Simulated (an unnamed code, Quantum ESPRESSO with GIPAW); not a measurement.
## BeF2: from the crystal structure to its NMR spectrum

Aim: the magnetic shielding tensor of every site in BeF2 and the field gradients at its nuclei.

Calculated with Quantum ESPRESSO with GIPAW 8.0dev (patched build); DFT, PBEsol, plane-wave PAW (pslibrary 1.0.0 recipes), scalar-relativistic, GIPAW; a patched development version of the program.

### 1. The starting structure

The structure is cubic, space group I-43m (No. 217). The conventional cell has a = 8.530 Å, b = 8.530 Å, c = 8.530 Å, α = 90.00°, β = 90.00°, γ = 90.00°. F has 2 Be at 1.55 Å nearest. Nearest to Be lie 4 F at 1.55 Å. Farther neighbours and most contacts between anions are not listed.

The cell is an entry of the Crystallography Open Database; it need not be the form that is stable at ambient conditions.

This structure had its atoms relaxed beforehand (DFT, PBEsol, plane-wave PAW (pslibrary 1.0.0 recipes), Quantum ESPRESSO with GIPAW), starting from the database entry, since shieldings follow bond lengths closely.

### 2. The SCF step

GIPAW is a response on top of the ground state, so the wavefunctions come first. Their errors pass straight into the induced current, hence the tight threshold. No empty states are asked for: the response is solved without them. The mesh has a spacing of 0.35 Å⁻¹ at most. The PAW files were made with ld1.x from the pslibrary 1.0.0 recipes, with GIPAW reconstruction switched on (the recipe of F slightly mended, as the packaged one fails to give a sound file).

run_scf.py

```python
from ase import Atoms
from ase.calculators.espresso import Espresso, EspressoProfile

atoms = Atoms(
    ['F', 'F', 'F', 'F', 'F', 'F', 'F', 'F', 'F', 'F', 'F', 'F', 'Be', 'Be', 'Be', 'Be', 'Be', 'Be'],
    cell=[
        [-4.26487450, 4.26487450, 4.26487450],
        [4.26487450, -4.26487450, 4.26487450],
        [4.26487450, 4.26487450, -4.26487450],
    ],
    scaled_positions=[
        [0.38405076, 0.70866705, 0.38405076],
        [0.61594924, -0.00000000, 0.32461629],
        [0.67538371, 0.29133295, 0.67538371],
        [0.32461629, -0.00000000, 0.61594924],
        [-0.00000000, 0.61594924, 0.32461629],
        [0.70866705, 0.38405076, 0.38405076],
        [-0.00000000, 0.32461629, 0.61594924],
        [0.29133295, 0.67538371, 0.67538371],
        [0.61594924, 0.32461629, 0.00000000],
        [0.38405076, 0.38405076, 0.70866705],
        [0.32461629, 0.61594924, 0.00000000],
        [0.67538371, 0.67538371, 0.29133295],
        [0.75000000, 0.25000000, 0.50000000],
        [0.25000000, 0.75000000, 0.50000000],
        [0.25000000, 0.50000000, 0.75000000],
        [0.50000000, 0.75000000, 0.25000000],
        [0.75000000, 0.50000000, 0.25000000],
        [0.50000000, 0.25000000, 0.75000000],
    ],
    pbc=True,
)
atoms.calc = Espresso(
    profile=EspressoProfile(command='mpirun -np 4 pw.x -nk 4', pseudo_dir='./'),
    pseudopotentials={
        'F': 'F.pbesol-n-kjpaw_psl.1.0.0-gipaw.UPF',
        'Be': 'Be.pbesol-n-kjpaw_psl.1.0.0-gipaw.UPF',
    },
    input_data={
        'control': {'calculation': 'scf', 'prefix': 'x', 'outdir': './tmp/'},
        'system': {'ecutwfc': 55, 'ecutrho': 330, 'nbnd': 48},
        'electrons': {'conv_thr': 1.0e-10, 'mixing_beta': 0.7, 'electron_maxstep': 100},
    },
    kpts=(3, 3, 3),
    koffset=(0, 0, 0),
)
print('energy', atoms.get_potential_energy(), 'eV')
```

ASE writes espresso.pwi from it and starts pw.x, whose log goes to espresso.pwo.

Run with:

```
$ python run_scf.py
```

The program printed:

```text
Warning: card &CELL ignored
Warning: card &FCP ignored
Warning: card &RISM ignored

     using ibrav=0 with symmetry is DISCOURAGED, use correct ibrav instead

     bravais-lattice index     =            0
     lattice parameter (alat)  =      13.9594  a.u.
     unit-cell volume          =    2093.9936 (a.u.)^3
     number of atoms/cell      =           18
     number of atomic types    =            2
     number of electrons       =        96.00
     number of Kohn-Sham states=           48
     kinetic-energy cutoff     =      55.0000  Ry
     charge density cutoff     =     330.0000  Ry
     scf convergence threshold =      1.0E-10
     mixing beta               =       0.7000
     number of iterations used =            8  plain     mixing
     Exchange-correlation= SLA-PW-PSX-PSC
                           (   1   4  10   8   0   0   0)
[...]
F                 7.00    18.99840     F ( 1.00)
     Be                2.00     9.01218     Be( 1.00)

     24 Sym. Ops. (no inversion) found
[...]
number of k points=     4
[...]
Dense  grid:   211899 G-vectors     FFT dimensions: (  81,  81,  81)

     Smooth grid:   115131 G-vectors     FFT dimensions: (  72,  72,  72)

     Check: negative core charge=   -0.000002

     Initial potential from superposition of free atoms

     starting charge      95.9990, renormalised to      96.0000

     negative rho (up, down):  1.015E-06 0.000E+00
     Starting wfcs are   72 randomized atomic wfcs

     Self-consistent Calculation

     iteration #  1     ecut=    55.00 Ry     beta= 0.70
     Davidson diagonalization with overlap
     ethr =  1.00E-02,  avg # of iterations =  2.0

     negative rho (up, down):  2.930E-05 0.000E+00

     total energy              =    -746.48301148 Ry
     estimated scf accuracy    <       1.67218837 Ry

     iteration #  2     ecut=    55.00 Ry     beta= 0.70
     Davidson diagonalization with overlap
     ethr =  1.74E-03,  avg # of iterations =  5.0

     negative rho (up, down):  5.017E-05 0.000E+00

     total energy              =    -747.20818211 Ry
     estimated scf accuracy    <       1.07911461 Ry

     iteration #  3     ecut=    55.00 Ry     beta= 0.70
     Davidson diagonalization with overlap
     ethr =  1.12E-03,  avg # of iterations =  2.0

[...]
total energy              =    -747.34205076 Ry
     estimated scf accuracy    <       0.05442110 Ry

[...]
total energy              =    -747.40156798 Ry
[...]
iteration # 15     ecut=    55.00 Ry     beta= 0.70
     Davidson diagonalization with overlap
     ethr =  4.44E-12,  avg # of iterations =  2.2

     negative rho (up, down):  2.513E-04 0.000E+00

     total energy              =    -747.40156798 Ry
     estimated scf accuracy    <          3.5E-10 Ry

     iteration # 16     ecut=    55.00 Ry     beta= 0.70
     Davidson diagonalization with overlap
     ethr =  3.67E-13,  avg # of iterations =  6.0

     negative rho (up, down):  2.513E-04 0.000E+00

     End of self-consistent calculation
     [one-electron energies left out]

!    total energy              =    -747.40156798 Ry
     total all-electron energy =     -2568.948341 Ry
     estimated scf accuracy    <          6.4E-12 Ry

     The total energy is the sum of the following terms:
     one-electron contribution =    -640.67570641 Ry
     hartree contribution      =     363.19147207 Ry
     xc contribution           =    -123.82153599 Ry
     ewald contribution        =    -193.42073120 Ry
     one-center paw contrib.   =    -152.67506644 Ry

     convergence has been achieved in  16 iterations
[...]
JOB DONE.
```

The job ended after 89 s (4 MPI ranks of Arm Neoverse N1, shared host; peak memory 1 GiB; 5.8 min of CPU time).

It converged in 16 cycles to an estimated accuracy of 6e-12 Ry, on 4 irreducible k-points.

### 3. Magnetic response

The job finds the current that a weak uniform field induces (applied as a long wave, q_gipaw) and the field that this current makes at each nucleus. On atoms with p or d valence electrons much of the paramagnetic part arises close to the nucleus, where the PAW partial waves rebuild the true states. pawproj makes the reconstruction use the PAW data sets' own projectors.

nmr.in

```
&inputgipaw
  job = 'nmr'
  prefix = 'x'
  tmp_dir = './tmp/'
  restart_mode = 'from_scratch'
  verbosity = 'low'
  q_gipaw = 0.01
  spline_ps = .true.
  conv_threshold = 1.0d-11
  use_nmr_macroscopic_shape = .false.
  pawproj(1) = .true.
  pawproj(2) = .true.
/
```

Run with:

```
$ mpirun -np 4 gipaw.x -in nmr.in > nmr.out
```

The program printed:

```text
[banner, memory and clock lines left out]
[a note of our patched build left out]

     Parallelizing q-star over 1 images

     IMPORTANT: XC functional enforced from input :
     Exchange-correlation= PBESOL
                           (   1   4  10   8   0   0   0)
     Any further DFT definition will be discarded
     Please, verify this is what you really want

     Check: negative core charge=   -0.000002

     negative rho (up, down):  2.513E-04 0.000E+00
[...]
alpha_pv=     41.7745 eV

     spline_ps is .false., expect some extrapolation errors

     q-space interpolation up to    66.00 Rydberg

     GIPAW job: nmr
     NMR macroscopic correction: no
[...]
Computing the magnetic susceptibility     isolve=0    ethr=  0.1000E-10
     Starting from scratch
     k-point #    1 of     4      pool #  1    cpu time:       1.6
[...]
End of magnetic susceptibility calculation

     f-sum rule (1st term):
           -79.7963          0.0000          0.0000
             0.0000        -79.7963          0.0000
             0.0000          0.0000        -79.7963

     f-sum rule (2nd term):
            -4.4004         -0.0000         -0.0000
            -0.0000         -4.4004         -0.0000
            -0.0000         -0.0000         -4.4004

     f-sum rule (should be   -84.1655):
           -84.1967          0.0000          0.0000
             0.0000        -84.1967          0.0000
             0.0000         -0.0000        -84.1967

[... susceptibilities left out ...]
     Contributions to the NMR chemical shifts: -------------------------------

     Macroscopic shape contribution in ppm:                    0.00
             0.0000          0.0000          0.0000
             0.0000          0.0000          0.0000
             0.0000          0.0000          0.0000

     Core contribution in ppm:

     Atom  1  F   pos: (  0.409149  0.034315  0.409149)  core sigma:         305.83
     Atom  2  F   pos: ( -0.168201  0.543036  0.168201)  core sigma:         305.83
     Atom  3  F   pos: (  0.168201  0.611665  0.168201)  core sigma:         305.83
     Atom  4  F   pos: (  0.168201  0.543036 -0.168201)  core sigma:         305.83
     Atom  5  F   pos: (  0.543036 -0.168201  0.168201)  core sigma:         305.83
     Atom  6  F   pos: (  0.034315  0.409149  0.409149)  core sigma:         305.83
     Atom  7  F   pos: (  0.543036  0.168201 -0.168201)  core sigma:         305.83
     Atom  8  F   pos: (  0.611665  0.168201  0.168201)  core sigma:         305.83
     Atom  9  F   pos: ( -0.168201  0.168201  0.543036)  core sigma:         305.83
     Atom 10  F   pos: (  0.409149  0.409149  0.034315)  core sigma:         305.83
     Atom 11  F   pos: (  0.168201 -0.168201  0.543036)  core sigma:         305.83
     Atom 12  F   pos: (  0.168201  0.168201  0.611665)  core sigma:         305.83
     Atom 13  Be  pos: (  0.000000  0.577350  0.288675)  core sigma:         129.56
     Atom 14  Be  pos: (  0.577350  0.000000  0.288675)  core sigma:         129.56
     Atom 15  Be  pos: (  0.577350  0.288675 -0.000000)  core sigma:         129.56
     Atom 16  Be  pos: (  0.288675  0.000000  0.577350)  core sigma:         129.56
     Atom 17  Be  pos: (  0.000000  0.288675  0.577350)  core sigma:         129.56
     Atom 18  Be  pos: (  0.288675  0.577350 -0.000000)  core sigma:         129.56

     Bare contribution in ppm:

     Atom  1  F   pos: (  0.409149  0.034315  0.409149)  bare sigma:         105.72
[...]
Atom  2  F   pos: ( -0.168201  0.543036  0.168201)  bare sigma:         105.72
[...]
Atom  3  F   pos: (  0.168201  0.611665  0.168201)  bare sigma:         105.72
[...]
Atom  4  F   pos: (  0.168201  0.543036 -0.168201)  bare sigma:         105.72
[...]
Atom  5  F   pos: (  0.543036 -0.168201  0.168201)  bare sigma:         105.72
[...]
Atom  6  F   pos: (  0.034315  0.409149  0.409149)  bare sigma:         105.72
[...]
Atom  7  F   pos: (  0.543036  0.168201 -0.168201)  bare sigma:         105.72
[...]
Atom  8  F   pos: (  0.611665  0.168201  0.168201)  bare sigma:         105.72
[...]
Atom  9  F   pos: ( -0.168201  0.168201  0.543036)  bare sigma:         105.72
[...]
Atom 10  F   pos: (  0.409149  0.409149  0.034315)  bare sigma:         105.72
[...]
Atom 11  F   pos: (  0.168201 -0.168201  0.543036)  bare sigma:         105.72
[...]
Atom 12  F   pos: (  0.168201  0.168201  0.611665)  bare sigma:         105.72
[...]
Atom 13  Be  pos: (  0.000000  0.577350  0.288675)  bare sigma:         -17.27
[...]
Atom 14  Be  pos: (  0.577350  0.000000  0.288675)  bare sigma:         -17.27
[...]
Atom 15  Be  pos: (  0.577350  0.288675 -0.000000)  bare sigma:         -17.27
[...]
Atom 16  Be  pos: (  0.288675  0.000000  0.577350)  bare sigma:         -17.27
[...]
Atom 17  Be  pos: (  0.000000  0.288675  0.577350)  bare sigma:         -17.27
[...]
Atom  3  F   pos: (  0.168201  0.611665  0.168201)  para_oo sigma:          -1.79
[...]
Atom  4  F   pos: (  0.168201  0.543036 -0.168201)  para_oo sigma:          -1.79
[...]
Atom  5  F   pos: (  0.543036 -0.168201  0.168201)  para_oo sigma:          -1.79
[...]
Atom  6  F   pos: (  0.034315  0.409149  0.409149)  para_oo sigma:          -1.79
[...]
Atom  7  F   pos: (  0.543036  0.168201 -0.168201)  para_oo sigma:          -1.79
[...]
Atom  8  F   pos: (  0.611665  0.168201  0.168201)  para_oo sigma:          -1.79
[...]
Atom  9  F   pos: ( -0.168201  0.168201  0.543036)  para_oo sigma:          -1.79
[...]
Atom 10  F   pos: (  0.409149  0.409149  0.034315)  para_oo sigma:          -1.79
[...]
Atom 11  F   pos: (  0.168201 -0.168201  0.543036)  para_oo sigma:          -1.79
[...]
Atom 12  F   pos: (  0.168201  0.168201  0.611665)  para_oo sigma:          -1.79
[...]
Atom 13  Be  pos: (  0.000000  0.577350  0.288675)  para_oo sigma:          -0.11
[...]
Atom 14  Be  pos: (  0.577350  0.000000  0.288675)  para_oo sigma:          -0.11
[...]
Atom 15  Be  pos: (  0.577350  0.288675 -0.000000)  para_oo sigma:          -0.11
[...]
Atom 16  Be  pos: (  0.288675  0.000000  0.577350)  para_oo sigma:          -0.11
[...]
Atom 17  Be  pos: (  0.000000  0.288675  0.577350)  para_oo sigma:          -0.11
[...]
Atom 18  Be  pos: (  0.288675  0.577350 -0.000000)  para_oo sigma:          -0.11
[...]
Paramagnetic US L_R Q_R contribution in ppm:

     Atom  1  F   pos: (  0.409149  0.034315  0.409149)  para_lq sigma:        -290.16
[...]
Atom  2  F   pos: ( -0.168201  0.543036  0.168201)  para_lq sigma:        -290.16
[...]
Atom  3  F   pos: (  0.168201  0.611665  0.168201)  para_lq sigma:        -290.16
[...]
Atom  4  F   pos: (  0.168201  0.543036 -0.168201)  para_lq sigma:        -290.16
[...]
Atom  5  F   pos: (  0.543036 -0.168201  0.168201)  para_lq sigma:        -290.16
[...]
Atom  6  F   pos: (  0.034315  0.409149  0.409149)  para_lq sigma:        -290.16
[...]
Atom  7  F   pos: (  0.543036  0.168201 -0.168201)  para_lq sigma:        -290.16
[...]
Atom  8  F   pos: (  0.611665  0.168201  0.168201)  para_lq sigma:        -290.16
[...]
Atom  9  F   pos: ( -0.168201  0.168201  0.543036)  para_lq sigma:        -290.16
[...]
Atom 10  F   pos: (  0.409149  0.409149  0.034315)  para_lq sigma:        -290.16
[...]
Atom 11  F   pos: (  0.168201 -0.168201  0.543036)  para_lq sigma:        -290.16
[...]
Atom 12  F   pos: (  0.168201  0.168201  0.611665)  para_lq sigma:        -290.16
[...]
Atom 13  Be  pos: (  0.000000  0.577350  0.288675)  para_lq sigma:          -3.35
[...]
Atom 14  Be  pos: (  0.577350  0.000000  0.288675)  para_lq sigma:          -3.35
[...]
Atom 15  Be  pos: (  0.577350  0.288675 -0.000000)  para_lq sigma:          -3.35
[...]
Atom 16  Be  pos: (  0.288675  0.000000  0.577350)  para_lq sigma:          -3.35
[...]
Atom 17  Be  pos: (  0.000000  0.288675  0.577350)  para_lq sigma:          -3.35
[...]
Atom 18  Be  pos: (  0.288675  0.577350 -0.000000)  para_lq sigma:          -3.35
[...]
Total NMR chemical shifts in ppm: ---------------------------------------
     (adopting the Simpson convention for anisotropy and asymmetry)-----------

     Atom  1  F   pos: (  0.409149  0.034315  0.409149)  Total sigma:         360.07
           369.1083         -0.0064        -28.5843
            -0.5713        342.0039         -0.5713
           -28.5843         -0.0064        369.1083

     F       1    anisotropy:     56.43    eta:    0.0449
[...]
Atom  2  F   pos: ( -0.168201  0.543036  0.168201)  Total sigma:         360.07
[... its tensor is left out ...]
     Atom  3  F   pos: (  0.168201  0.611665  0.168201)  Total sigma:         360.07
[... its tensor is left out ...]
     Atom  4  F   pos: (  0.168201  0.543036 -0.168201)  Total sigma:         360.07
[... its tensor is left out ...]
     Atom  5  F   pos: (  0.543036 -0.168201  0.168201)  Total sigma:         360.07
[... its tensor is left out ...]
     Atom  6  F   pos: (  0.034315  0.409149  0.409149)  Total sigma:         360.07
[... its tensor is left out ...]
     Atom  7  F   pos: (  0.543036  0.168201 -0.168201)  Total sigma:         360.07
[... its tensor is left out ...]
     Atom  8  F   pos: (  0.611665  0.168201  0.168201)  Total sigma:         360.07
[... its tensor is left out ...]
     Atom  9  F   pos: ( -0.168201  0.168201  0.543036)  Total sigma:         360.07
[... its tensor is left out ...]
     Atom 10  F   pos: (  0.409149  0.409149  0.034315)  Total sigma:         360.07
[... its tensor is left out ...]
     Atom 11  F   pos: (  0.168201 -0.168201  0.543036)  Total sigma:         360.07
[... its tensor is left out ...]
     Atom 12  F   pos: (  0.168201  0.168201  0.611665)  Total sigma:         360.07
[... its tensor is left out ...]
     Atom 13  Be  pos: (  0.000000  0.577350  0.288675)  Total sigma:         101.74
           100.8347          0.2951          0.0000
            -0.2951        100.8347          0.0000
             0.0000          0.0000        103.5559

     Be     13    anisotropy:      2.72    eta:    0.0000
[...]
Atom 14  Be  pos: (  0.577350  0.000000  0.288675)  Total sigma:         101.74
[... its tensor is left out ...]
     Atom 15  Be  pos: (  0.577350  0.288675 -0.000000)  Total sigma:         101.74
[... its tensor is left out ...]
     Atom 16  Be  pos: (  0.288675  0.000000  0.577350)  Total sigma:         101.74
[... its tensor is left out ...]
     Atom 17  Be  pos: (  0.000000  0.288675  0.577350)  Total sigma:         101.74
[... its tensor is left out ...]
     Atom 18  Be  pos: (  0.288675  0.577350 -0.000000)  Total sigma:         101.74
[... its tensor is left out ...]
```

Run time: 15 min. Hardware: 4 MPI ranks; peak memory 0.8 GiB.

The f-sum rule is met to 0.031 of 84.2 (0.04 %). Converged shieldings require that this miss be small, but a small miss does not prove them.

From the symmetric part of each tensor, with principal values σ11 ≤ σ22 ≤ σ33: σ_iso is their mean, the span is σ33 − σ11 and the skew 3(σ_iso − σ22)/span. (gipaw.x prints an anisotropy in another convention.)

```
site  atom no.  atoms in cell  σ_iso (ppm)  span (ppm)  skew
   F         1             12        360.1        57.3  0.94
  Be        13              6       101.74        2.72  1.00
```

The macroscopic shape term is switched off. For a spherical sample the valence susceptibility of this run would add about 4 ppm to every site, a rough estimate, since the susceptibility converges slowly and lacks part of the PAW terms. Differences within the crystal don't depend on it, but shieldings of different compounds can't be compared to better than a few ppm without it.

An axis of order three or more runs through Be, so two principal values coincide and the skew is ±1. In this run the largest span is that of F (site symmetry m), with principal values 340.4, 342.1 and 397.7 ppm.

(Continued in part 2 of 2.)

[Banner, clock, file and message-heading lines were taken out of the pw.x and gipaw.x logs.]

[Logs are printed without paths, hosts, clocks, repeated set-up lines and the standing remarks that a program may print on its own settings, such as how far it seeks lower states.]

[Hosts, paths, dates, database ids (printed as entryN), source tags and the programs' standing remarks are cut or masked in the printed files.]

[Where no reference line passes its bar on scatter, no shift is given, so a measured shift of this compound may stand uncompared.]
